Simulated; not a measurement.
# WO3 (P4/nmm): the gap up the ladder of methods

What gap does each level of theory give for WO3 (P4/nmm), and in what time?

Calculated with an electronic-structure code; density functionals, hybrids and G0W0, plane waves, PAW.

Report form: the programs' logs are mostly left out.

The database entry behind the starting cell lists a temperature of 1200 K, so it need not match the best structure at ambient conditions.

In doubt: masses and optical values from hybrid runs of this build are listed as unsure (steps 7, 8), which bears on the screening that GW takes from such a start.

## 1. Starting point

The structure is tetragonal, space group P4/nmm (No. 129). The conventional cell has a = 5.303 Å, b = 5.303 Å, c = 3.935 Å, α = 90.00°, β = 90.00°, γ = 90.00°. Nearest to W lie 6 O at 1.73 to 2.21 Å. Nearest to O lie 2 W at 1.89 Å. O has 2 W at 1.73 to 2.21 Å nearest. Farther neighbours and most contacts between anions are not listed.

The cell and positions come from the Crystallography Open Database and are kept as given unless a step says otherwise. Spin-orbit coupling is left out unless a step names it. The default PAW set here is soft_2. Its files were made with PBE.

## 2. LDA on the 4×4×6 mesh

Levels along a band path and on the mesh show where this functional puts the band edges.

This step: DFT, LDA, plane waves, PAW.

input.yaml

```yaml
crystal:
  lattice:
    - [5.3031, 0.0, 0.0]
    - [0.0, 5.3031, 0.0]
    - [0.0, 0.0, 3.9348]
  atoms:
    - { symbol: W, position: [0.5, 0.0, 0.9336] }
    - { symbol: W, position: [0.0, 0.5, 0.0664] }
    - { symbol: O, position: [0.25, 0.75, 0.0] }
    - { symbol: O, position: [0.75, 0.75, 0.0] }
    - { symbol: O, position: [0.75, 0.25, 0.0] }
    - { symbol: O, position: [0.25, 0.25, 0.0] }
    - { symbol: O, position: [0.5, 0.0, 0.494] }
    - { symbol: O, position: [0.0, 0.5, 0.506] }
kpoints:
  mp_grid: { grid: [4, 4, 6] }
  band_path:
    path:
      - [[0.0, 0.0, 0.0], [0.0, 0.5, 0.0], [0.5, 0.5, 0.0], [0.0, 0.0, 0.0], [0.0, 0.0, 0.5], [0.0, 0.5, 0.5], [0.5, 0.5, 0.5], [0.0, 0.0, 0.5]]
      - [[0.0, 0.5, 0.0], [0.0, 0.5, 0.5]]
      - [[0.5, 0.5, 0.0], [0.5, 0.5, 0.5]]
    npoints: 10
hamiltonian:
  xc: lda
scf:
  occupations: { method: fermi_dirac, width: 0.02 }
  n_extra_bands: 6
output:
  eigenvalues: true
  write_density: true
  write_potential: true
  elf: true
  volumetric_format: npy
```

The run is started by

```console
$ dft run input.yaml --threads 3 --pin off --max-ram 64512MiB --backend cuda --events-out ev --progress --plain --runs-dir out --devices 1 --max-vram 24GiB  # rebuilt from the run's record
```

Elapsed: 5.8 s, on 1 × NVIDIA H100 80GB HBM3 (shared by 3 runs) with 3 threads of AMD EPYC 7R13 (Zen 3), shared host; peak memory 1 GiB; 7.9 s of CPU time.

This step gave:

```
filled bands         : 32
gap                  : 0.5169 eV
valence top at       : Z
conduction bottom at : Γ
least direct gap     : 0.5244 eV
```

Over mesh and path the gap is 0.517 eV, from k = (0.000, 0.000, 0.500) to k = Γ. The least direct gap found is 0.524 eV, at k = Γ.

## 3. LDA+SOC on the 4×4×6 mesh

This run has two-component orbitals with spin-orbit coupling.

This step: DFT, LDA with spin-orbit coupling, plane waves, PAW.

input.yaml, the sections that differ from step 2:

```yaml
kpoints:
  mp_grid: { grid: [4, 4, 6] }
  band_path:
    path:
      - [0.0, 0.0, 0.0]
      - [0.0, 0.5, 0.0]
      - [0.5, 0.5, 0.0]
      - [0.0, 0.0, 0.5]
      - [0.0, 0.5, 0.5]
      - [0.5, 0.5, 0.5]
    npoints: 1
scf:
  occupations: { method: fermi_dirac, width: 0.02 }
  n_extra_bands: 12
magnetization:
  noncollinear: true
  spin_orbit: true
# crystal, hamiltonian, output: as in step 2
```

Run time: 4.5 s. Hardware: 1 × NVIDIA H100 80GB HBM3 (shared by 3 runs) with 3 threads; peak memory 1.1 GiB; 7.6 s of CPU time.

Numbers from this step:

```yaml
gap: 0.4750 eV
valence_top_at: Z
conduction_bottom_at: Γ
least_direct_gap: 0.4828 eV
```

Over mesh and listed points the gap is 0.475 eV, from k = (0.000, 0.000, 0.500) to k = Γ. The least direct gap found is 0.483 eV, at k = Γ. LDA+SOC against LDA: 0.475 − 0.517 = −0.042 eV, with the same mesh, set of files (read in its fully relativistic form for the spin-orbit run) and cutoff, and both edges at the same k points. The spin-orbit run sees mesh and listed points alone, so its gap is an upper bound: the coupling can move an edge off these points, and the change over the zone, its sign included where it is small, is not known.

## 4. HSE06 on the 4×4×4 mesh

HSE06 mixes in a quarter of exact exchange at short range.

This step: DFT, HSE06, plane waves, PAW.

input.yaml, as its differences from that of step 3:

```diff
@@ -15,3 +15,3 @@
 kpoints:
-  mp_grid: { grid: [4, 4, 6] }
+  mp_grid: { grid: [4, 4, 4] }
   band_path:
@@ -26,14 +26,7 @@
 hamiltonian:
-  xc: lda
+  xc: hse06
 scf:
-  occupations: { method: fermi_dirac, width: 0.02 }
-  n_extra_bands: 12
-magnetization:
-  noncollinear: true
-  spin_orbit: true
+  occupations: { method: fixed }
+  n_extra_bands: 6
 output:
   eigenvalues: true
-  write_density: true
-  write_potential: true
-  elf: true
-  volumetric_format: npy
```

The job ended after 22 s (1 × NVIDIA H100 80GB HBM3 (shared by 3 runs) with 3 threads; peak memory 1.5 GiB; 35 s of CPU time).

Numbers from this step:

- gap: 1.749 eV
- valence top at: Z
- conduction bottom at: Γ
- least direct gap: 1.756 eV
- exact-exchange fraction: 0.25

Over mesh and listed points the gap is 1.749 eV, from k = (0.000, 0.000, 0.500) to k = Γ. The least direct gap found is 1.756 eV, at k = Γ. HSE06 against LDA: 1.749 − 0.517 = +1.232 eV. The runs also differ in mesh (4×4×6 and 4×4×4), so how much of this comes from the functional alone is not known.

## 5. PBE0 on the 4×4×4 mesh

PBE0 mixes in a quarter of exact exchange at all distances.

This step: DFT, PBE0, plane waves, PAW.

input.yaml, as its differences from that of step 4:

```diff
@@ -26,3 +26,3 @@
 hamiltonian:
-  xc: hse06
+  xc: pbe0
 scf:
```

It took 30 s on 1 × NVIDIA H100 80GB HBM3 (shared by 3 runs) with 3 threads; peak memory 1.5 GiB.

Numbers from this step:

```
gap                     : 2.477 eV
valence top at          : Z
conduction bottom at    : Γ
least direct gap        : 2.484 eV
exact-exchange fraction : 0.25
```

Over mesh and listed points the gap is 2.477 eV, from k = (0.000, 0.000, 0.500) to k = Γ. The least direct gap found is 2.484 eV, at k = Γ. PBE0 against HSE06: 2.477 − 1.749 = +0.728 eV, with the same mesh, files and cutoff, and both edges at the same k points.

## 6. G0W0@LDA, 4×4×4 mesh, 993 empty bands, screening to 250 eV

G0W0 replaces the xc potential by a self-energy built once from the orbitals of the start. Levels are corrected in the window of bands that the input names, at points of the mesh.

This step: G0W0 on LDA, plane waves, PAW.

input.yaml, as its differences from that of step 5:

```diff
@@ -16,17 +16,11 @@
   mp_grid: { grid: [4, 4, 4] }
-  band_path:
-    path:
-      - [0.0, 0.0, 0.0]
-      - [0.0, 0.5, 0.0]
-      - [0.5, 0.5, 0.0]
-      - [0.0, 0.0, 0.5]
-      - [0.0, 0.5, 0.5]
-      - [0.5, 0.5, 0.5]
-    npoints: 1
 hamiltonian:
-  xc: pbe0
+  xc: lda
 scf:
   occupations: { method: fixed }
-  n_extra_bands: 6
-output:
-  eigenvalues: true
+gw:
+  n_empty_bands: 993
+  ecut_chi: 250.0
+  qp_bands: [v2, c2]
+  qp_kpoints: band_edges
+  screening: { model: contour_deformation }
```

Elapsed: 86 s, on 1 × NVIDIA H100 80GB HBM3 (shared by 3 runs) with 3 threads; peak memory 4.7 GiB; 2.8 min of CPU time.

This step gave:

* bands summed: 1025
* RPA ε∞ on this mesh (eigenvalues): 4.645, 9.225, 9.225
* plane waves in the screening matrix: 979
* G0W0 gap over the corrected points: 1.571 eV
* k of the valence top: 0, 0, -0.5
* k of the conduction bottom: 0, 0, 0
* starting gap on the mesh: 0.5165 eV
* Z at the valence top: 0.6902
* Z at the conduction bottom: 0.7713
* least direct G0W0 gap over the corrected points: 1.579 eV

Over 11 of 18 irreducible mesh points the G0W0 gap is 1.571 eV, from k = (0.000, 0.000, -0.500) to k = Γ. The LDA gap of this run on the mesh is 0.516 eV. The two states that bound the G0W0 gap lie that far apart at the start, so the correction of the gap is 1.571 − 0.516 = +1.055 eV.

## 7. G0W0@HSE06, 4×4×4 mesh, 993 empty bands, screening to 250 eV

This step: G0W0 on HSE06, plane waves, PAW.

input.yaml, as its differences from that of step 6:

```diff
@@ -17,3 +17,3 @@
 hamiltonian:
-  xc: lda
+  xc: hse06
 scf:
```

Elapsed: 4.4 min, on 1 × NVIDIA H100 80GB HBM3 (shared by 3 runs) with 3 threads; peak memory 4.8 GiB; 6.7 min of CPU time.

This step gave:

```
bands summed                                    : 1025
RPA ε∞ on this mesh (eigenvalues)               : 3.665, 5.299, 5.299
plane waves in the screening matrix             : 979
G0W0 gap over the corrected points              : 1.872 eV
k of the valence top                            : 0, 0, -0.5
k of the conduction bottom                      : 0, 0, 0
starting gap on the mesh                        : 1.749 eV
Z at the valence top                            : 0.7415
Z at the conduction bottom                      : 0.8104
least direct G0W0 gap over the corrected points : 1.881 eV
```

Over 10 of 18 irreducible mesh points the G0W0 gap is 1.872 eV, from k = (0.000, 0.000, -0.500) to k = Γ. The HSE06 gap of this run on the mesh is 1.749 eV. The two states that bound the G0W0 gap lie that far apart at the start, so the correction of the gap is 1.872 − 1.749 = +0.123 eV. G0W0@HSE06 against G0W0@LDA with 1025 bands: 1.872 − 1.571 = +0.301 eV, with the same mesh, files and cutoffs, and both edges at the same k points.

## 8. G0W0@PBE0, 4×4×4 mesh, 993 empty bands, screening to 250 eV

This step: G0W0 on PBE0, plane waves, PAW.

input.yaml, as its differences from that of step 7:

```diff
@@ -17,3 +17,3 @@
 hamiltonian:
-  xc: hse06
+  xc: pbe0
 scf:
```

Run time: 4 min. Hardware: 1 × NVIDIA H100 80GB HBM3 (shared by 3 runs) with 3 threads; peak memory 4.8 GiB; 5.9 min of CPU time.

Numbers from this step:

```yaml
bands_summed: 1025
rpa_eps_infinity_on_this_mesh_eigenvalues: 3.463, 4.735, 4.735
plane_waves_in_the_screening_matrix: 979
g0w0_gap_over_the_corrected_points: 2.092 eV
k_of_the_valence_top: 0, 0, -0.5
k_of_the_conduction_bottom: 0, 0, 0
starting_gap_on_the_mesh: 2.477 eV
z_at_the_valence_top: 0.7581
z_at_the_conduction_bottom: 0.8232
least_direct_g0w0_gap_over_the_corrected_points: 2.101 eV
```

Over 10 of 18 irreducible mesh points the G0W0 gap is 2.092 eV, from k = (0.000, 0.000, -0.500) to k = Γ. The PBE0 gap of this run on the mesh is 2.477 eV. The two states that bound the G0W0 gap lie that far apart at the start, so the correction of the gap is 2.092 − 2.477 = −0.385 eV. G0W0@PBE0 against G0W0@HSE06 with 1025 bands: 2.092 − 1.872 = +0.220 eV, with the same mesh, files and cutoffs, and both edges at the same k points. The program's warnings for this run: coarse exchange mesh.

## 9. All levels together

Each gap is the least one over the points named; times are wall times on shared hosts, not benchmarks. A G0W0 time includes the run's own self-consistent start. Runs with listed points see these and the mesh alone, so an edge that moves elsewhere is missed. Rows marked * are further runs, not shown as steps, whose inputs differ from the G0W0 step on the same start in the columns given; solver thresholds can differ too. Symmetry makes (0.000, 0.000, 0.500) and (0.000, 0.000, -0.500) one point.

| level | mesh | files, cutoff | bands summed, screening | points | gap (eV) | valence top | conduction bottom | least direct gap (eV) | time |
| --- | --- | --- | --- | --- | --- | --- | --- | --- | --- |
| LDA | 4×4×6 | soft_2 PAW, 420 eV | - | mesh and path | 0.517 | (0.000, 0.000, 0.500) | Γ | 0.524 | 5.8 s |
| LDA+SOC | 4×4×6 | soft_2 PAW, 420 eV | - | mesh and listed points | 0.475 | (0.000, 0.000, 0.500) | Γ | 0.483 | 4.5 s |
| HSE06 | 4×4×4 | soft_2 PAW, 420 eV | - | mesh and listed points | 1.749 | (0.000, 0.000, 0.500) | Γ | 1.756 | 22 s |
| PBE0 | 4×4×4 | soft_2 PAW, 420 eV | - | mesh and listed points | 2.477 | (0.000, 0.000, 0.500) | Γ | 2.484 | 30 s |
| G0W0@LDA* | 4×4×4 | soft_2 PAW, 420 eV | 195, 75 eV | 11 of 18 irreducible mesh points | 1.479 | (0.000, 0.000, -0.500) | Γ | 1.488 | 11 s |
| G0W0@LDA* | 4×4×4 | soft_2 PAW, 420 eV | 493, 150 eV | 11 of 18 irreducible mesh points | 1.499 | (0.000, 0.000, -0.500) | Γ | 1.508 | 22 s |
| G0W0@LDA | 4×4×4 | soft_2 PAW, 420 eV | 1025, 250 eV | 11 of 18 irreducible mesh points | 1.571 | (0.000, 0.000, -0.500) | Γ | 1.579 | 86 s |
| G0W0@LDA* | 2×2×4 | soft_2 PAW, 420 eV | 493, 150 eV | 7 of 9 irreducible mesh points | 1.250 | (0.000, 0.000, -0.500) | Γ | 1.259 | 7.2 s |
| G0W0@HSE06 | 4×4×4 | soft_2 PAW, 420 eV | 1025, 250 eV | 10 of 18 irreducible mesh points | 1.872 | (0.000, 0.000, -0.500) | Γ | 1.881 | 4.4 min |
| G0W0@PBE0 | 4×4×4 | soft_2 PAW, 420 eV | 1025, 250 eV | 10 of 18 irreducible mesh points | 2.092 | (0.000, 0.000, -0.500) | Γ | 2.101 | 4 min |

## 10. Outcome

```yaml
lda_over_mesh_and_path: 0.517 eV
lda_soc_over_mesh_and_listed_points: 0.475 eV
hse06_over_mesh_and_listed_points: 1.749 eV
pbe0_over_mesh_and_listed_points: 2.477 eV
g0w0_lda_1025_bands_4x4x4_over_11_of_18_irreducible_mesh_points: 1.571 eV
g0w0_hse06_over_10_of_18_irreducible_mesh_points: 1.872 eV
g0w0_pbe0_over_10_of_18_irreducible_mesh_points: 2.092 eV
known_limits: finite bands, screening cutoff and k mesh; no spin-orbit coupling in G0W0
```

In words: The rows run from 0.475 eV (LDA+SOC) to 2.477 eV (PBE0). They differ in mesh, bands and screening cutoff of G0W0 and the points over which the gap was sought as well as in level, so only pairs that share these are like for like. LDA+SOC against LDA: 0.475 − 0.517 = −0.042 eV, with the same mesh, set of files (read in its fully relativistic form for the spin-orbit run) and cutoff, and both edges at the same k points. The spin-orbit run sees mesh and listed points alone, so its gap is an upper bound: the coupling can move an edge off these points, and the change over the zone, its sign included where it is small, is not known. PBE0 against HSE06: 2.477 − 1.749 = +0.728 eV, with the same mesh, files and cutoff, and both edges at the same k points. G0W0@HSE06 against G0W0@LDA with 1025 bands: 1.872 − 1.571 = +0.301 eV, with the same mesh, files and cutoffs, and both edges at the same k points. G0W0@PBE0 against G0W0@HSE06 with 1025 bands: 2.092 − 1.872 = +0.220 eV, with the same mesh, files and cutoffs, and both edges at the same k points. G0W0@LDA (1025 bands, 4×4×4) moves the gap of its own start on the mesh by 1.571 − 0.516 = +1.055 eV, between the same two levels. Both edges that LDA shows over mesh and path lie at k points where levels were corrected. Levels at other points were not corrected, so a lower G0W0 gap elsewhere in the zone is not ruled out. G0W0@HSE06 moves the gap of its own start on the mesh by 1.872 − 1.749 = +0.123 eV, between the same two levels. Both edges that HSE06 shows over mesh and listed points lie at k points where levels were corrected. Levels at other points were not corrected, so a lower G0W0 gap elsewhere in the zone is not ruled out. G0W0@PBE0 moves the gap of its own start on the mesh by 2.092 − 2.477 = −0.385 eV, between the same two levels. Both edges that PBE0 shows over mesh and listed points lie at k points where levels were corrected. Levels at other points were not corrected, so a lower G0W0 gap elsewhere in the zone is not ruled out. What spin-orbit coupling does to the G0W0 levels was not computed, so no sum with the G0W0 gap is formed. For G0W0@LDA: from 195 bands and 75 eV to 1025 bands and 250 eV the gap moves by 1.571 − 1.479 = +0.092 eV (rung by rung 1.479, 1.499, 1.571 eV); bands and screening cutoff rise together, so their parts are not told apart. A line in one over the bands through the two highest rungs gives 1.571 + (1.571 − 1.499) × 493 / (1025 − 493) = 1.638 eV, and through the pair below 1.499 + (1.499 − 1.479) × 195 / (493 − 195) = 1.512 eV. The two differ by 0.126 eV, not under the 0.030 eV asked, so the law does not hold well over these rungs and the limit is not known. The other G0W0 rows are shown at one basis each (1025 bands), so their distance from the limit is not known here. With the 2×2×4 mesh in place of the 4×4×4 mesh and all else as in the G0W0@LDA row with 493 bands, the gap differs by 1.250 − 1.499 = −0.249 eV, and that of the start by 0.377 − 0.516 = −0.139 eV. For G0W0@PBE0: the program's warnings for this run: coarse exchange mesh. The G0W0 runs are scalar-relativistic. G0W0@LDA runs of this series with other atomic data on the same mesh, not shown as steps, give 1.622 eV (hard PAW, 930 eV, 1518 bands, screening to 325 eV); where bands and cutoffs differ too, the part of the files is not isolated.

[Paths, hosts, dates, memory and timing lines, banners, echoed tables and standing remarks are left out of the program output.]

[Logs are printed without paths, hosts, clocks, repeated set-up lines and the standing remarks that a program may print on its own settings, such as how far it seeks lower states.]

[Runs of the session that timed out or met a known fault of the program may be left out.]

[Cells called generated may have been cut or substituted from an entry of the Crystallography Open Database or the Materials Project.]

[Hosts, paths, dates, database ids (printed as entryN), source tags and the programs' standing remarks are cut or masked in the printed files.]

[Where an RPA ε∞ is given, it is that of the G0W0 mesh and is not shown converged in it. Names of k-points follow the symmetry that the program found, which can be lower than the space group named. Band edges on a path are those of the sampled points; other points can move an edge, and change direct to indirect where valleys lie close.]

[Hybrid gaps are those of their k-mesh and are not shown converged in it.]
